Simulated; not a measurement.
# Rh_Be (+2) in a 120-atom cell of Be3N2 (P6_3/mmc), part 2 of 2

Wanted: the geometry of Rh_Be at charge +2 in Be3N2 (P6_3/mmc), and the states that it brings. We take a cell of 120 host atoms with 1 Be taken out and 1 Rh put in.

Plane-wave PAW DFT, PBEsol; relaxation and single points of a defect supercell at fixed charge in a uniform background.

So far: The starting structure; Relaxing the atoms, PBEsol.

## Step 2: Relaxing the atoms, PBEsol (continued)

Level of this step: plane-wave PAW DFT, PBEsol; relaxation of all atoms of a defect supercell at fixed charge in a uniform background.

Step by step:

| step | energy less that of the first step (eV) | largest force component (eV/Å) |
| --- | --- | --- |
| 1 | 0.0000 | 10.3014 |
| 2 | -5.3755 | 3.5935 |
| 3 | -6.9200 | 1.1335 |
| 4 | -7.0487 | 0.3204 |
| 5 | -6.9403 | 1.4465 |
| 6 | -7.0347 | 0.5228 |
| 7 | -7.0835 | 0.0639 |
| 8 | -7.0848 | 0.0673 |
| 9 | -7.0798 | 0.1939 |
| 10 | -7.0857 | 0.0171 |

Relaxation steps 5, 6, 9 were tried and not accepted.

The atoms that moved most (Å, from the sites as typed, ahead of the random displacement, the mean shift of all atoms taken out):

| atom | dx | dy | dz | length |
| --- | --- | --- | --- | --- |
| N119 | 0.234 | 0.227 | -0.004 | 0.326 |
| N30 | -0.083 | -0.307 | -0.002 | 0.318 |
| Rh106 | 0.193 | -0.105 | -0.003 | 0.220 |
| Be17 | -0.134 | -0.114 | 0.033 | 0.179 |
| Be108 | 0.031 | 0.173 | 0.033 | 0.179 |
| Be95 | 0.096 | 0.083 | -0.094 | 0.158 |
| Be6 | -0.028 | -0.122 | -0.088 | 0.154 |
| Be9 | -0.020 | -0.118 | 0.089 | 0.149 |

The largest force component ends at 0.0171 eV/Å, within the tolerance of 0.02 eV/Å. The energy fell by 7.09 eV, counted from the randomly displaced start.

Neighbours of Rh106 at the end:

| atom | distance (Å) |
| --- | --- |
| N119 | 1.859 |
| N30 | 1.861 |
| N118 | 1.980 |
| Be98 | 2.415 |
| Be95 | 2.419 |
| N112 | 2.419 |
| Be6 | 2.422 |
| Be9 | 2.422 |
| N109 | 2.425 |

## Step 3: Levels and charges at this geometry

The relaxed structure is kept and the sampling changed to a 2×2×2 shifted mesh. This run also reports how far each state near the gap is spread, and the spin density at the nuclei.

The sampling is now a 2×2×2 shifted mesh.

File qp2_M3.point/input.yaml:

```yaml
crystal:
  checkpoint: "../qp2_M3.relax.run"
  host: checkpoint
total_charge: 2
basis:
  ecutwfc: 420
  xc_grid: 2
hamiltonian:
  xc: pbesol
kpoints:
  mp_grid: { grid: [2, 2, 2], shift: [0.5, 0.5, 0.5] }
magnetization:
  spin_polarized: true
  initial_magnetization: 3
  spin_locking: { lock_magnetization: hard }
scf:
  occupations: { method: fermi_dirac, width: 0.01 }
  max_iter: 80
output:
  forces: true
  eigenvalues: true
  charged_corrections:
    epsilon: [4.54, 4.54, 5.47]
    static_epsilon: [11.71, 11.71, 32.82]
    defect_position: [0.5, 0.5, 0.75]
  eigenstates: { localisation: true }
  populations: true
  efg: {}
checkpoint:
  read: "../qp2_M3.relax.run"
  write: "../qp2_M3.point.run"
  compress: false
  write_wavefunctions: false
  write_every: 100000
```

Started as:

```sh
dft run input.yaml --threads 8 --pin off --max-ram 22609MiB --backend cpu --events-out ev --progress --plain --runs-dir out
```

Numbers of over 12 decimals in the logs are rounded to 6 here.

The log of the run:

```text
[...]
crystal.checkpoint: the structure is that of <dir>, a `relax` run, at its step 10: its result, under pbesol at a charge of 2 e; 120 atoms read, 1 with a starting moment; crystal.structure_sha256 for this input is
Rh: output.efg is read without spin–orbit coupling, which moves field gradients at and beside such atoms by some per cent and up to a factor of two; PAW files take it under magnetization.noncollinear and magnetization.spin_orbit
[...]
Crystal: 120 atoms, lattice volume = 812.349 Å³
Basis set: ecut = 420 eV, 15933 PW (Γ), exchange–correlation on 144×144×144 points (8 copies of the dense FFT grid, shifted against one another)
Bands: 320, of which v1, the nominal top of the filled ones, is band 199 counted from 1 (198 counted from 0)
Symmetry: 1 space group operations
[...]
k-points: 4 of 8 (time reversal used)
[...]
Stability of the state it starts from, as read at its close in the collinear treatment: not read negative (Ritz values of 1 − χ₀K, real part plus size of imaginary part, from 1.1 to 1.2, by its mixing steps under no symmetry); [...]
Starting moments: Σ|m| = 3 μB on 1 of 120 sites; this step starts from the density that it was given
[...]
iter 1 solved again at ethr=8.27e-7 eV; its pass at ethr=3.10e-3 eV (dr2=3.28e-3 eV) is discarded
[...]
SCF iter   7: F=-31065.465524 eV  HF=-31065.465524 eV  |F-HF|=6.44e-9  |Δ(HF+E_count)|=   2.71e-8  Δρ=7.92e-7 (↑7.92e-7 ↓7.43e-7)  dr2=1.27e-8  dr2_m=1.26e-9  M=3.000 μB ∫|m|=3.092 μB  ethr=2.52e-11  ⟨swp⟩=19.5  Hψ=13624  notcnv=0
SCF 1 converged in 7 iterations: F = -31065.465524 eV  dr2 = 1.27e-8
[...]
SCF converged after 7 iterations
[...]
Magnetization: 3.0000 μB (200.0000 up, 197.0000 down)
Absolute magnetization: 3.0917 μB (∫|ρ↑−ρ↓|, with the PAW one-centre terms)
[...]
Per-site moments (μB) at R_I (Å): [(0.000573261, 0.682861), (2.9524228660170724e-5, 0.678407), (0.000395854, 0.684408), [... 117 left out ...]
Free energy (F): -31065.465524 eV
[...]
Internal energy: -31065.465524 eV  (E = F + TS)
E sigma→0 (E₀):  -31065.465524 eV
Entropy (-TS):   -0.000000 eV (-0.000 meV/atom)
Fermi energy:    8.741359 (↑ 9.500052, ↓ 8.263989) eV
[...]
--- Forces (eV/Å), atoms counted from 1 ---
  atom   1  Be     0.00274078     0.00104332    -0.00919955
  atom   2  Be    -0.00117585    -0.00194994    -0.00671052
  [... 3 atoms left out ...]
  atom   6  Be    -0.00172370     0.01687952     0.01435662
  [... 23 atoms left out ...]
  atom  30  N     -0.01772498    -0.03774919     0.00523987
  [... 63 atoms left out ...]
  atom  94  Be     0.00961622    -0.00187875     0.00701264
  [... 2 atoms left out ...]
  atom  97  Be     0.00249522     0.00048753    -0.00743093
  atom  98  Be    -0.00099372    -0.00198847    -0.02027122
  [... 7 atoms left out ...]
  atom 106  Rh    -0.00882678    -0.02491256    -0.01520845
  [... 2 atoms left out ...]
  atom 109  N     -0.00074559    -0.00227588     0.00008707
  [... 2 atoms left out ...]
  atom 112  N     -0.00010248    -0.00648731     0.00287778
  [... 5 atoms left out ...]
  atom 118  N      0.02570756     0.02558234    -0.00649774
  atom 119  N     -0.01868020     0.03141327     0.00234082
  [... 1 atom left out ...]
  max |Σ_I F_I| component: 5.57e-5 eV/Å
--- PAW observables at the nuclei: V_zz in 10²¹ V/m², potentials from the cell's mean, atoms counted from 1 ---
  [... 10 lines on atoms farther from the defect left out ...]
  atom   6  Be V_zz =    -0.253938   η = 0.4291   by run symmetry: allowed
            electrostatic potential = -243.825541 V   contact ρ = 235.667315 e/Å³   contact ρ_s (e/Å³): all electrons -0.003822, valence -0.001936
  [... 46 lines on atoms farther from the defect left out ...]
  atom  30  N  V_zz =    -3.076774   η = 0.0937   by run symmetry: allowed
[...]
atom  94  Be V_zz =    +0.270138   η = 0.5016   by run symmetry: allowed
[...]
atom  97  Be V_zz =    +0.277971   η = 0.5483   by run symmetry: allowed
[...]
atom  98  Be V_zz =    -0.261214   η = 0.2120   by run symmetry: allowed
[...]
atom 106  Rh V_zz =    +3.233174   η = 0.8965   by run symmetry: allowed
[...]
atom 109  N  V_zz =    +1.574411   η = 0.7654   by run symmetry: allowed
[...]
atom 112  N  V_zz =    +1.592775   η = 0.7700   by run symmetry: allowed
[...]
atom 118  N  V_zz =    +4.967381   η = 0.2192   by run symmetry: allowed
[...]
atom 119  N  V_zz =    -3.122010   η = 0.0226   by run symmetry: allowed
[...]
F Makov-Payne    = n/a  (the rows are of the electrons' constant alone; dft place-levels tells what screens the charge)
[...]
--- Band table (eV; the first three rows and the last of 8) ---
[...]
[... further k-points left out ...]
--- Löwdin populations: 120 sites ---
  site symbol       q [e]    m [muB]
     0     Be      0.5166     0.0000
     1     Be      0.5183    -0.0002
  [... 3 atoms left out ...]
     5     Be      0.5107     0.0004
  [... 23 atoms left out ...]
    29      N      6.4171     0.3360
  [... 63 atoms left out ...]
    93     Be      0.5113    -0.0022
  [... 2 atoms left out ...]
    96     Be      0.5112    -0.0022
    97     Be      0.5113     0.0003
  [... 7 atoms left out ...]
   105     Rh     16.2416     1.3413
  [... 2 atoms left out ...]
   108      N      6.6452     0.1888
  [... 2 atoms left out ...]
   111      N      6.6443     0.1902
  [... 5 atoms left out ...]
   117      N      6.5167     0.1912
   118      N      6.4124     0.3488
  [... 1 atom left out ...]
  spilling = 0.046182 (of n_electrons = 397.000000)
```

It took 2.6 min on 8 threads of Arm Neoverse V2, shared host; peak memory 8.9 GiB; 17 min of CPU time.

In the SCF lines HF is the Harris–Foulkes energy and dr2 the Hartree energy of the density residual, in eV; the loop may stop once dr2 is under the threshold and the program's other checks hold. Hψ counts applications of the Hamiltonian.

Under PBEsol at a 2×2×2 shifted mesh the largest force component on this structure is 0.05 eV/Å.

States next to the filling edge at the first k-point, on the run's own zero (eigenstates.tsv). The participation number counts the atoms that a state is spread over, of 120; bands count from 0.

| spin | band | energy (eV) | occupation | participation | largest share on | share |
| --- | --- | --- | --- | --- | --- | --- |
| down | 191 | 7.587 | 1.00 | 55.1 | N29 | 0.05 |
| down | 192 | 7.684 | 1.00 | 44.6 | Rh106 | 0.06 |
| down | 193 | 7.714 | 1.00 | 42.5 | N87 | 0.07 |
| down | 194 | 7.767 | 1.00 | 58.6 | N57 | 0.04 |
| down | 195 | 7.861 | 1.00 | 11.3 | Rh106 | 0.28 |
| down | 196 | 8.012 | 1.00 | 45.7 | N26 | 0.04 |
| down | 197 | 8.398 | 0.00 | 5.1 | Rh106 | 0.41 |
| down | 198 | 9.631 | 0.00 | 4.3 | Rh106 | 0.44 |
| down | 199 | 9.861 | 0.00 | 4.3 | Rh106 | 0.44 |
| down | 200 | 10.297 | 0.00 | 5.4 | Rh106 | 0.39 |
| down | 201 | 12.653 | 0.00 | 106.8 | Be16 | 0.02 |
| up | 194 | 7.705 | 1.00 | 47.7 | N117 | 0.06 |
| up | 195 | 7.740 | 1.00 | 53.9 | N56 | 0.05 |
| up | 196 | 7.806 | 1.00 | 30.4 | Rh106 | 0.12 |
| up | 197 | 7.992 | 1.00 | 43.0 | N26 | 0.05 |
| up | 198 | 8.837 | 1.00 | 5.4 | Rh106 | 0.37 |
| up | 199 | 9.081 | 1.00 | 5.3 | Rh106 | 0.37 |
| up | 200 | 9.918 | 0.00 | 5.6 | Rh106 | 0.38 |
| up | 201 | 12.634 | 0.00 | 108.3 | Be16 | 0.02 |
| up | 202 | 12.678 | 0.00 | 86.5 | Be108 | 0.03 |
| up | 203 | 12.793 | 0.00 | 95.2 | Be47 | 0.02 |
| up | 204 | 13.250 | 0.00 | 78.4 | Be48 | 0.04 |

Under PBEsol at the first k-point of a 2×2×2 shifted mesh, the highest filled state is spin up, spread over 5 of 120 atoms, and the lowest empty one, 0.68 eV below it, is spin down, spread over 5 of 120 atoms.

Löwdin populations of the atoms near the centre, and their excess over far atoms of the same element, which can also hold differences between inequivalent host sites (the log counts sites from 0):

| atom | distance from the centre (Å) | electrons | excess |
| --- | --- | --- | --- |
| Rh106 | 0.22 | 16.242 | - |
| N118 | 1.76 | 6.517 | -0.308 |
| N30 | 1.95 | 6.417 | -0.408 |
| N119 | 1.96 | 6.412 | -0.412 |
| Be94 | 2.41 | 0.511 | -0.005 |
| N112 | 2.41 | 6.644 | -0.180 |
| N109 | 2.42 | 6.645 | -0.180 |
| Be97 | 2.42 | 0.511 | -0.005 |

The largest moments in the atoms' spheres: Rh106 1.03, N119 0.19, N30 0.18, N112 0.14, N109 0.14, N118 0.11 μB.

Isotropic hyperfine couplings from the contact spin densities (Fermi contact term with core polarisation, no dipolar part), the largest:

| atom | isotope | distance from the centre (Å) | contact spin density (e/Å³) | A (MHz) |
| --- | --- | --- | --- | --- |
| N109 | 14N | 2.42 | 0.763 | 12.2 |
| N112 | 14N | 2.41 | 0.763 | 12.2 |
| Rh106 | 103Rh | 0.22 | 1.47 | -10.3 |
| N118 | 14N | 1.76 | 0.210 | 3.3 |
| Be48 | 9Be | 2.90 | 0.0526 | -1.6 |
| Be107 | 9Be | 2.89 | 0.0524 | -1.6 |
| Be17 | 9Be | 3.00 | 0.0453 | -1.4 |
| Be108 | 9Be | 3.00 | 0.0426 | -1.3 |
| N30 | 14N | 1.95 | 0.0616 | 1.0 |
| N119 | 14N | 1.96 | 0.0615 | 1.0 |

From the caveats of place-levels on the PBEsol run of this state at a 2×2×2 shifted mesh, each cut to its opening words:

- charge +2 (3 μB): it parts from the run at its places by a charge that spreads by about 1.5 Å along one vector (1.5 Å or more is wide), by its potential at epsilon [4.54, 4.54, [...]
- charge +2 (3 μB): its displacements don't fall off away from the defect: farther atoms stand 0.018 Å off the host's places
- charge +2 (3 μB): its moments are held at its close (magnetization.spin_locking), by a field of 0.343 eV a Bohr magneton, and its energy and levels are of the state that this [...]

## Step 4: Results

```json
{
  "charge": "+2",
  "total moment": "3.00 μB, locked in the input",
  "energy over the lowest state of this charge, uncorrected": "1.33 eV",
  "energy gained in the first finished relaxation of this state as set up": "7.09 eV, from the randomly displaced start",
  "largest displacement from the ideal sites": "0.33 Å",
  "neighbours of Rh106": "N 1.86, N 1.86, N 1.98, Be 2.41, Be 2.42, N 2.42, Be 2.42, Be 2.42, N 2.42 Å",
  "correction by place-levels, image charge and alignment (PBEsol)": "1.26 eV",
  "move of Rh106 off its site": "0.22 Å",
  "highest filled state at the first k-point": "spin up, spread over 5 of 120 atoms",
  "lowest empty state at the first k-point": "0.68 eV below it, spin down, spread over 5 of 120 atoms",
  "largest moment in an atom's sphere": "1.03 μB on Rh106",
  "largest contact hyperfine coupling": "12.2 MHz (14N, N109)"
}
```

At charge +2 the cell relaxes by 7.09 eV from its start (a figure that depends in part on that start) in its first finished relaxation; after the last one (PBEsol) atoms stand up to 0.33 Å from the ideal sites; at the first k-point the highest filled state is spread over 5 of 120 atoms and the lowest empty one lies 0.68 eV below it. place-levels (PBEsol) holds charge +2 at 1 μB (lowest), 3 μB (1.26 eV over the lowest) and 5 μB (2.70 eV over the lowest), and puts (+2/+1) at 0.95 eV above the valence top, with a gap of 3.25 eV. Another run of this charge, with another spin or start, lies 1.33 eV lower under PBEsol at a 2×2×2 shifted mesh, so this is not the ground state. The energy fell by 7.086 eV from the randomly displaced start; against the sites as typed, N119 ends farthest off, by 0.33 Å, once the mean shift is taken out. What this leaves open: PBEsol makes the gap too small and tends to spread out bound carriers; spin–orbit coupling, which can matter with heavy atoms, is left out.

[Logs are printed without paths, hosts, clocks, repeated set-up lines and the standing remarks that a program may print on its own settings, such as how far it seeks lower states.]

[Hosts, paths, dates, database ids (printed as entryN), source tags and the programs' standing remarks are cut or masked in the printed files.]

[A defect's name tells the site on which it was built; relaxed atoms can leave that site.]

[For some hosts the program warned that the k-mesh of the response run may be too coarse for force constants and the static dielectric constant; such warnings are not shown here.]
